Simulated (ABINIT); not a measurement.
# SnSe2 (P-3m1): bands and cutoff in G0W0 with ABINIT, part 2 of 2

Aim: raise bands and screening cutoff together for SnSe2 (P-3m1) and follow gap and time.

ABINIT 10.8.3; LDA and many-body steps on it, plane waves. Known limits of the many-body steps: not at the basis limit; mesh may overstate the screening; no spin-orbit coupling; coarse k mesh.

So far. Step 3 (Screening, 3×3×2 mesh, 112 bands, screening to 93.3 eV): Local fields lower ε∞ by 12 %. On a Γ-centred mesh this coarse the value itself is usually too large, while a short band sum pulls it down. Step 4 (112 bands, 93.3 eV): The gap on the mesh goes from 0.88 eV to 1.52 eV, a correction of +0.65 eV.

### 6. 153 bands, 123.5 eV

This step: G0W0 on LDA, plane waves, norm-conserving pseudopotentials.

The input, run.abi:

```
acell 3*1.0 Angstrom
rprim 
  3.810999999987 0.000000000003 0.000000000000
  -1.905499999996 3.300422813810 0.000000000000
  0.000000000000 0.000000000000 6.136000000000
ntypat 2
znucl 50 34
natom 3
typat 1 2 2
xred 
  0.000000000000 0.000000000000 0.000000000000
  0.333333333333 0.666666666667 0.249000000000
  0.666666666667 0.333333333333 0.751000000000
pp_dirpath "pseudos"
pseudos "Sn.upf, Se.upf"
ecut 48
ngkpt 3 3 2
nshiftk 1
shiftk 0 0 0
kptopt 1
chksymbreak 0
istwfk *1
occopt 1
irdwfk 1
optdriver 4
nband 153
gwcalctyp 0
ecutsigx 48
symsigma 1
nkptgw 2
kptgw 
  0.0000000000 0.0000000000 0.0000000000
  0.0000000000 0.0000000000 0.5000000000
bdgw 
  33 37
  34 37
ecuteps 4.54
irdscr 1
ppmodel 1
indata_prefix "in"
outdata_prefix "out"
tmpdata_prefix "tmp"
```

Launch:

```sh
> OMP_NUM_THREADS=1 mpirun -n 8 abinit run.abi > log
```

Numbers of over 12 decimals in the logs are rounded to 6 here.

Output:

```text
.Version 10.8.3 of ABINIT. v10.8.2 released Aug 2026.

 Symmetries : space group P-3 m 1 (#164); Bravais hP (primitive hexag.)
[... echo of the input left out ...]
== DATASET  1 ==================================================================
-   mpi_nproc: 8, omp_nthreads: 1 (-1 if OMP is not activated)

--- !DatasetInfo
iteration_state: {dtset: 1, }
dimensions: {natom: 3, nkpt: 6, mband: 153, nsppol: 1, nspinor: 1, nspden: 1, mpw: 8305, }
cutoff_energies: {ecut:  48.0, pawecutdg:  -1.0, }
electrons: {nelect:   7.00000000E+01, charge:   0.00000000E+00, occopt:   1.00000000E+00, tsmear:   1.00000000E-02, }

 SIGMA: Calculation of the GW corrections

 Based on a program developped by R.W. Godby, V. Olevano, G. Onida, and L. Reining.
 Incorporated in ABINIT by V. Olevano, G.-M. Rignanese, and M. Torrent.
.Using double precision arithmetic ; gwpc =  8

[... cell and pseudopotentials left out ...]
--------------------------------------------------------------------------------

 ==== K-mesh for the wavefunctions ====
 Number of points in the irreducible wedge :     6
[... list of points left out ...]
 Together with 12 symmetry operations and time-reversal symmetry
 yields    18 points in the full Brillouin Zone.

 ==== Q-mesh for screening function ====
 Number of points in the irreducible wedge :     6
[... list of points left out ...]
 Together with 12 symmetry operations and time-reversal symmetry
 yields    18 points in the full Brillouin Zone.

 vcoul_init : cutoff-mode = AUXILIARY_FUNCTION
 q-points for optical limit:   1
     1)      0.000010    0.000020    0.000030
 setmesh: FFT mesh size selected  =    40x   40x   75
          total number of points  =       120000

 Number of electrons calculated from density =   70.0000; Expected =   70.0000
[...]
number of omega for Sigma on real axis              0
 max omega for Sigma on real axis  [eV]           0.00
 zcut for avoiding poles [eV]                     0.10

 EPSILON^-1 parameters (SCR file):
 dimension of the eps^-1 matrix on file            245
 dimension of the eps^-1 matrix used               245
 number of plane-waves for wavefunctions          8305
 number of bands                                   153
 number of q-points in IBZ                           6
 number of frequencies                               2
 number of real frequencies                          1
 number of imag frequencies                          1

 matrix elements of self-energy operator (all in [eV])

 Perturbative Calculation

--- !SelfEnergy_ee
iteration_state: {dtset: 1, }
kpoint     : [   0.000,    0.000,    0.000, ]
spin       : 1
KS_gap     :    0.876
QP_gap     :    1.547
Delta_QP_KS:    0.671
data: !SigmaeeData |
     Band     E0 <VxcDFT>   SigX SigC(E0)      Z dSigC/dE  Sig(E)    E-E0       E
       33   4.911 -15.017 -16.824   1.966   0.788  -0.270 -14.892   0.125   5.036
       34   4.911 -15.017 -16.824   1.966   0.788  -0.270 -14.892   0.125   5.036
       35   5.285 -15.102 -16.723   1.819   0.789  -0.267 -14.946   0.156   5.441
[...]
--- !SelfEnergy_ee
iteration_state: {dtset: 1, }
kpoint     : [   0.000,    0.000,    0.500, ]
spin       : 1
KS_gap     :    2.538
QP_gap     :    3.311
Delta_QP_KS:    0.773
data: !SigmaeeData |
     Band     E0 <VxcDFT>   SigX SigC(E0)      Z dSigC/dE  Sig(E)    E-E0       E
[...]
36   7.605 -15.178 -10.540  -3.496   0.799  -0.252 -14.266   0.912   8.517
       37   8.046 -12.336  -7.409  -4.127   0.812  -0.231 -11.687   0.649   8.695

== END DATASET(S) ==============================================================
================================================================================

 -outvars: echo values of variables after computation  --------
           etotal      0.0000000000E+00
            nband         153
             nkpt           6
          spgroup         164
 [... the other variables as echoed above ...]

 Calculation completed.
```

Wall time 6.2 s (8 MPI ranks of Arm Neoverse V2, shared host); peak memory 1.7 GiB.

This step gave:

```yaml
g0w0_gap_on_the_points_computed: 1.547 eV
starting_gap_on_the_mesh: 0.8757 eV
k_of_the_valence_top: 0, 0, 0
k_of_the_conduction_bottom: 0, 0, 0
z_at_the_valence_top: 0.789
z_at_the_conduction_bottom: 0.806
least_direct_g0w0_gap_on_the_computed_points: 1.547 eV
```

Against G0W0 in ABINIT (3×3×2 mesh, 112 bands, screening to 93.3 eV, Godby-Needs plasmon pole), the gap moves by +0.025 eV.

### 7. Screening, 3×3×2 mesh, 217 bands, screening to 164.9 eV

This step: RPA screening on LDA, plane waves, norm-conserving pseudopotentials.

run.abi, as its differences from that of step 6:

```diff
@@ -24,17 +24,8 @@
 irdwfk 1
-optdriver 4
-nband 153
-gwcalctyp 0
-ecutsigx 48
-symsigma 1
-nkptgw 2
-kptgw 
-  0.0000000000 0.0000000000 0.0000000000
-  0.0000000000 0.0000000000 0.5000000000
-bdgw 
-  33 37
-  34 37
-ecuteps 4.54
-irdscr 1
-ppmodel 1
+optdriver 3
+nband 217
+ecuteps 6.06
+inclvkb 2
+awtr 1
+symchi 1
 indata_prefix "in"
```

Output:

```text
.Version 10.8.3 of ABINIT. v10.8.2 released Aug 2026.

 Symmetries : space group P-3 m 1 (#164); Bravais hP (primitive hexag.)
[... echo of the input left out ...]
== DATASET  1 ==================================================================
-   mpi_nproc: 8, omp_nthreads: 1 (-1 if OMP is not activated)

--- !DatasetInfo
iteration_state: {dtset: 1, }
dimensions: {natom: 3, nkpt: 6, mband: 217, nsppol: 1, nspinor: 1, nspden: 1, mpw: 8305, }
cutoff_energies: {ecut:  48.0, pawecutdg:  -1.0, }
[...]
--------------------------------------------------------------------------------
[... chi0 elements left out ...]
 For q-point:  0.000010 0.000020 0.000030
  dielectric constant =  25.7819
  dielectric constant without local fields =  29.2239

  Average fulfillment of the sum rule on Im[epsilon] for q-point    1 :     49.32  [%]
[... wings left out ...]
  q-point number  2        q = ( 0.333333, 0.000000, 0.000000) [r.l.u.]
--------------------------------------------------------------------------------
[... chi0 elements left out ...]
  Average fulfillment of the sum rule on Im[epsilon] for q-point    2 :     52.16  [%]

 [... 4 further q-points ...]
```

Wall time 62 s (8 MPI ranks); peak memory 2.7 GiB; 8.3 min of CPU time.

Numbers from this step:

```
ε∞ with local fields, on this mesh, along the program's q direction : 25.78
the same without local fields                                       : 29.22
plasma frequency                                                    : 35.36 eV
plane waves in the screening matrix                                 : 373
```

### 8. 217 bands, 164.9 eV

This step: G0W0 on LDA, plane waves, norm-conserving pseudopotentials.

run.abi, as its differences from that of step 7:

```diff
@@ -24,8 +24,17 @@
 irdwfk 1
-optdriver 3
+optdriver 4
 nband 217
+gwcalctyp 0
+ecutsigx 48
+symsigma 1
+nkptgw 2
+kptgw 
+  0.0000000000 0.0000000000 0.0000000000
+  0.0000000000 0.0000000000 0.5000000000
+bdgw 
+  33 37
+  34 37
 ecuteps 6.06
-inclvkb 2
-awtr 1
-symchi 1
+irdscr 1
+ppmodel 1
 indata_prefix "in"
```

Output:

```text
.Version 10.8.3 of ABINIT. v10.8.2 released Aug 2026.

 Symmetries : space group P-3 m 1 (#164); Bravais hP (primitive hexag.)
[... echo of the input left out ...]
== DATASET  1 ==================================================================
-   mpi_nproc: 8, omp_nthreads: 1 (-1 if OMP is not activated)

--- !DatasetInfo
iteration_state: {dtset: 1, }
dimensions: {natom: 3, nkpt: 6, mband: 217, nsppol: 1, nspinor: 1, nspden: 1, mpw: 8305, }
cutoff_energies: {ecut:  48.0, pawecutdg:  -1.0, }
[...]
Band     E0 <VxcDFT>   SigX SigC(E0)      Z dSigC/dE  Sig(E)    E-E0       E
[...]
36   7.605 -15.178 -10.540  -3.685   0.799  -0.251 -14.416   0.762   8.366
       37   8.046 -12.336  -7.409  -4.263   0.810  -0.235 -11.798   0.537   8.584

== END DATASET(S) ==============================================================
================================================================================

 -outvars: echo values of variables after computation  --------
           etotal      0.0000000000E+00
            nband         217
             nkpt           6
          spgroup         164
 [... the other variables as echoed above ...]

 Calculation completed.
```

Run time: 12 s. Hardware: 8 MPI ranks; peak memory 2 GiB.

Numbers from this step:

* G0W0 gap on the points computed: 1.566 eV
* starting gap on the mesh: 0.8757 eV
* k of the valence top: 0, 0, 0
* k of the conduction bottom: 0, 0, 0
* least direct G0W0 gap on the computed points: 1.566 eV

Against G0W0 in ABINIT (3×3×2 mesh, 153 bands, screening to 123.5 eV, Godby-Needs plasmon pole), the gap moves by +0.019 eV.

### 9. Screening, 3×3×2 mesh, 305 bands, screening to 214.4 eV

This step: RPA screening on LDA, plane waves, norm-conserving pseudopotentials.

run.abi, as its differences from that of step 8:

```diff
@@ -24,17 +24,8 @@
 irdwfk 1
-optdriver 4
-nband 217
-gwcalctyp 0
-ecutsigx 48
-symsigma 1
-nkptgw 2
-kptgw 
-  0.0000000000 0.0000000000 0.0000000000
-  0.0000000000 0.0000000000 0.5000000000
-bdgw 
-  33 37
-  34 37
-ecuteps 6.06
-irdscr 1
-ppmodel 1
+optdriver 3
+nband 305
+ecuteps 7.88
+inclvkb 2
+awtr 1
+symchi 1
 indata_prefix "in"
```

Output:

```text
.Version 10.8.3 of ABINIT. v10.8.2 released Aug 2026.

 Symmetries : space group P-3 m 1 (#164); Bravais hP (primitive hexag.)
[... echo of the input left out ...]
== DATASET  1 ==================================================================
-   mpi_nproc: 8, omp_nthreads: 1 (-1 if OMP is not activated)

--- !DatasetInfo
iteration_state: {dtset: 1, }
dimensions: {natom: 3, nkpt: 6, mband: 305, nsppol: 1, nspinor: 1, nspden: 1, mpw: 8305, }
cutoff_energies: {ecut:  48.0, pawecutdg:  -1.0, }
[...]
--------------------------------------------------------------------------------
[... chi0 elements left out ...]
 For q-point:  0.000010 0.000020 0.000030
  dielectric constant =  25.7948
  dielectric constant without local fields =  29.2290

  Average fulfillment of the sum rule on Im[epsilon] for q-point    1 :     58.38  [%]
[... wings left out ...]
  q-point number  2        q = ( 0.333333, 0.000000, 0.000000) [r.l.u.]
--------------------------------------------------------------------------------
[... chi0 elements left out ...]
  Average fulfillment of the sum rule on Im[epsilon] for q-point    2 :     61.18  [%]

 [... 4 further q-points ...]
```

Run time: 2 min. Hardware: 8 MPI ranks; peak memory 3.3 GiB; 16 min of CPU time.

This step gave:

```
ε∞ with local fields, on this mesh, along the program's q direction : 25.79
the same without local fields                                       : 29.23
plasma frequency                                                    : 35.36 eV
plane waves in the screening matrix                                 : 549
```

### 10. 305 bands, 214.4 eV

This step: G0W0 on LDA, plane waves, norm-conserving pseudopotentials.

run.abi, as its differences from that of step 9:

```diff
@@ -24,8 +24,17 @@
 irdwfk 1
-optdriver 3
+optdriver 4
 nband 305
+gwcalctyp 0
+ecutsigx 48
+symsigma 1
+nkptgw 2
+kptgw 
+  0.0000000000 0.0000000000 0.0000000000
+  0.0000000000 0.0000000000 0.5000000000
+bdgw 
+  33 37
+  34 37
 ecuteps 7.88
-inclvkb 2
-awtr 1
-symchi 1
+irdscr 1
+ppmodel 1
 indata_prefix "in"
```

Output:

```text
.Version 10.8.3 of ABINIT. v10.8.2 released Aug 2026.

 Symmetries : space group P-3 m 1 (#164); Bravais hP (primitive hexag.)
[... echo of the input left out ...]
== DATASET  1 ==================================================================
-   mpi_nproc: 8, omp_nthreads: 1 (-1 if OMP is not activated)

--- !DatasetInfo
iteration_state: {dtset: 1, }
dimensions: {natom: 3, nkpt: 6, mband: 305, nsppol: 1, nspinor: 1, nspden: 1, mpw: 8305, }
cutoff_energies: {ecut:  48.0, pawecutdg:  -1.0, }
[...]
Band     E0 <VxcDFT>   SigX SigC(E0)      Z dSigC/dE  Sig(E)    E-E0       E
[...]
36   7.605 -15.178 -10.540  -3.828   0.799  -0.252 -14.531   0.647   8.251
       37   8.046 -12.336  -7.409  -4.361   0.812  -0.231 -11.876   0.459   8.506

== END DATASET(S) ==============================================================
================================================================================

 -outvars: echo values of variables after computation  --------
           etotal      0.0000000000E+00
            nband         305
             nkpt           6
          spgroup         164
 [... the other variables as echoed above ...]

 Calculation completed.
```

It took 28 s on 8 MPI ranks; peak memory 3 GiB.

Numbers from this step:

| Property | Result |
| --- | --- |
| G0W0 gap on the points computed | 1.572 eV |
| starting gap on the mesh | 0.8757 eV |
| k of the valence top | 0, 0, 0 |
| k of the conduction bottom | 0, 0, 0 |
| least direct G0W0 gap on the computed points | 1.572 eV |

Against G0W0 in ABINIT (3×3×2 mesh, 217 bands, screening to 164.9 eV, Godby-Needs plasmon pole), the gap moves by +0.006 eV.

### 11. Screening, 3×3×2 mesh, 427 bands, screening to 274.8 eV

This step: RPA screening on LDA, plane waves, norm-conserving pseudopotentials.

run.abi, as its differences from that of step 10:

```diff
@@ -24,17 +24,8 @@
 irdwfk 1
-optdriver 4
-nband 305
-gwcalctyp 0
-ecutsigx 48
-symsigma 1
-nkptgw 2
-kptgw 
-  0.0000000000 0.0000000000 0.0000000000
-  0.0000000000 0.0000000000 0.5000000000
-bdgw 
-  33 37
-  34 37
-ecuteps 7.88
-irdscr 1
-ppmodel 1
+optdriver 3
+nband 427
+ecuteps 10.1
+inclvkb 2
+awtr 1
+symchi 1
 indata_prefix "in"
```

Output:

```text
.Version 10.8.3 of ABINIT. v10.8.2 released Aug 2026.

 Symmetries : space group P-3 m 1 (#164); Bravais hP (primitive hexag.)
[... echo of the input left out ...]
== DATASET  1 ==================================================================
-   mpi_nproc: 8, omp_nthreads: 1 (-1 if OMP is not activated)

--- !DatasetInfo
iteration_state: {dtset: 1, }
dimensions: {natom: 3, nkpt: 6, mband: 427, nsppol: 1, nspinor: 1, nspden: 1, mpw: 8305, }
cutoff_energies: {ecut:  48.0, pawecutdg:  -1.0, }
[...]
--------------------------------------------------------------------------------
[... chi0 elements left out ...]
 For q-point:  0.000010 0.000020 0.000030
  dielectric constant =  25.7985
  dielectric constant without local fields =  29.2324

  Average fulfillment of the sum rule on Im[epsilon] for q-point    1 :     68.08  [%]
[... wings left out ...]
  q-point number  2        q = ( 0.333333, 0.000000, 0.000000) [r.l.u.]
--------------------------------------------------------------------------------
[... chi0 elements left out ...]
  Average fulfillment of the sum rule on Im[epsilon] for q-point    2 :     70.82  [%]

 [... 4 further q-points ...]
```

Wall time 4.3 min (8 MPI ranks); peak memory 4.5 GiB; 35 min of CPU time.

Numbers from this step:

| Item | Value |
| --- | --- |
| ε∞ with local fields, on this mesh, along the program's q direction | 25.80 |
| the same without local fields | 29.23 |
| plasma frequency | 35.36 eV |
| plane waves in the screening matrix | 785 |

### 12. 427 bands, 274.8 eV

This step: G0W0 on LDA, plane waves, norm-conserving pseudopotentials.

run.abi, as its differences from that of step 11:

```diff
@@ -24,8 +24,17 @@
 irdwfk 1
-optdriver 3
+optdriver 4
 nband 427
+gwcalctyp 0
+ecutsigx 48
+symsigma 1
+nkptgw 2
+kptgw 
+  0.0000000000 0.0000000000 0.0000000000
+  0.0000000000 0.0000000000 0.5000000000
+bdgw 
+  33 37
+  34 37
 ecuteps 10.1
-inclvkb 2
-awtr 1
-symchi 1
+irdscr 1
+ppmodel 1
 indata_prefix "in"
```

Output:

```text
.Version 10.8.3 of ABINIT. v10.8.2 released Aug 2026.

 Symmetries : space group P-3 m 1 (#164); Bravais hP (primitive hexag.)
[... echo of the input left out ...]
== DATASET  1 ==================================================================
-   mpi_nproc: 8, omp_nthreads: 1 (-1 if OMP is not activated)

--- !DatasetInfo
iteration_state: {dtset: 1, }
dimensions: {natom: 3, nkpt: 6, mband: 427, nsppol: 1, nspinor: 1, nspden: 1, mpw: 8305, }
cutoff_energies: {ecut:  48.0, pawecutdg:  -1.0, }
[...]
Band     E0 <VxcDFT>   SigX SigC(E0)      Z dSigC/dE  Sig(E)    E-E0       E
[...]
36   7.605 -15.178 -10.540  -3.925   0.798  -0.253 -14.608   0.570   8.174
       37   8.046 -12.336  -7.409  -4.431   0.813  -0.230 -11.932   0.403   8.450

== END DATASET(S) ==============================================================
================================================================================

 -outvars: echo values of variables after computation  --------
           etotal      0.0000000000E+00
            nband         427
             nkpt           6
          spgroup         164
 [... the other variables as echoed above ...]

 Calculation completed.
```

The job ended after 73 s (8 MPI ranks; peak memory 4.9 GiB; 9.7 min of CPU time).

Numbers from this step:

```yaml
g0w0_gap_on_the_points_computed: 1.576 eV
starting_gap_on_the_mesh: 0.8757 eV
k_of_the_valence_top: 0, 0, 0
k_of_the_conduction_bottom: 0, 0, 0
least_direct_g0w0_gap_on_the_computed_points: 1.576 eV
```

Against G0W0 in ABINIT (3×3×2 mesh, 305 bands, screening to 214.4 eV, Godby-Needs plasmon pole), the gap moves by +0.004 eV.

### 13. Side by side

Times are wall times on 8 MPI ranks of Arm Neoverse V2, shared host, good to a factor of about two. A run's time includes the screening step that it read.

| run | mesh | bands | screening cutoff (eV) | DFT gap (eV) | gap on the mesh (eV) | direct (eV) | ε∞ used | time |
| --- | --- | --- | --- | --- | --- | --- | --- | --- |
| 112 bands, 93.3 eV | 3×3×2 | 112 | 93.3 | 0.876 | 1.522 | 1.522 | 25.73 | 24 s |
| 153 bands, 123.5 eV | 3×3×2 | 153 | 123.5 | 0.876 | 1.547 | 1.547 | 25.75 | 37 s |
| 217 bands, 164.9 eV | 3×3×2 | 217 | 164.9 | 0.876 | 1.566 | 1.566 | 25.78 | 74 s |
| 305 bands, 214.4 eV | 3×3×2 | 305 | 214.4 | 0.876 | 1.572 | 1.572 | 25.79 | 2.4 min |
| 427 bands, 274.8 eV | 3×3×2 | 427 | 274.8 | 0.876 | 1.576 | 1.576 | 25.80 | 5.6 min |

### 14. Outcome

- 112 bands, 93.3 eV: 1.522 eV
- 153 bands, 123.5 eV: 1.547 eV
- 217 bands, 164.9 eV: 1.566 eV
- 305 bands, 214.4 eV: 1.572 eV
- 427 bands, 274.8 eV: 1.576 eV
- known limits: not at the basis limit; mesh may overstate the screening; no spin-orbit coupling; coarse k mesh

In words: From the first rung to the last the gap moves by +0.05 eV for 14 times the time. In the G0W0 runs levels were corrected at 2 k points alone, so a gap called «on the mesh» is the least over those, and an edge elsewhere would be missed. A denser mesh or path gives a starting gap of 0.60 eV: the GW mesh misses a band edge, so its gaps are not the fundamental one. The 3×3×2 mesh is coarse for this cell, which bears on the long-range parts of exchange and screening. The RPA ε∞ on this mesh reaches over 25; with a narrow direct gap a coarse mesh can overstate it, and the correction is then too small. The many-body steps are scalar-relativistic: spin-orbit coupling is not in them.

[Paths, hosts, dates, memory and timing lines, banners, echoed tables and standing remarks are left out of the program output.]

[Logs are printed without paths, hosts, clocks, repeated set-up lines and the standing remarks that a program may print on its own settings, such as how far it seeks lower states.]

[Runs of the session that timed out or met a known fault of the program may be left out.]

[Hosts, paths, dates, database ids (printed as entryN), source tags and the programs' standing remarks are cut or masked in the printed files.]

[G0W0 gaps are taken among the corrected bands and points alone; a level outside them can change the order at an edge.]

[Where the unnamed code stands beside ABINIT at settings called matched, ABINIT's density can come from a denser mesh and the files from another edition; pairs whose starting gaps differed by over 0.03 eV were left out, so agreement reads better than it is.]
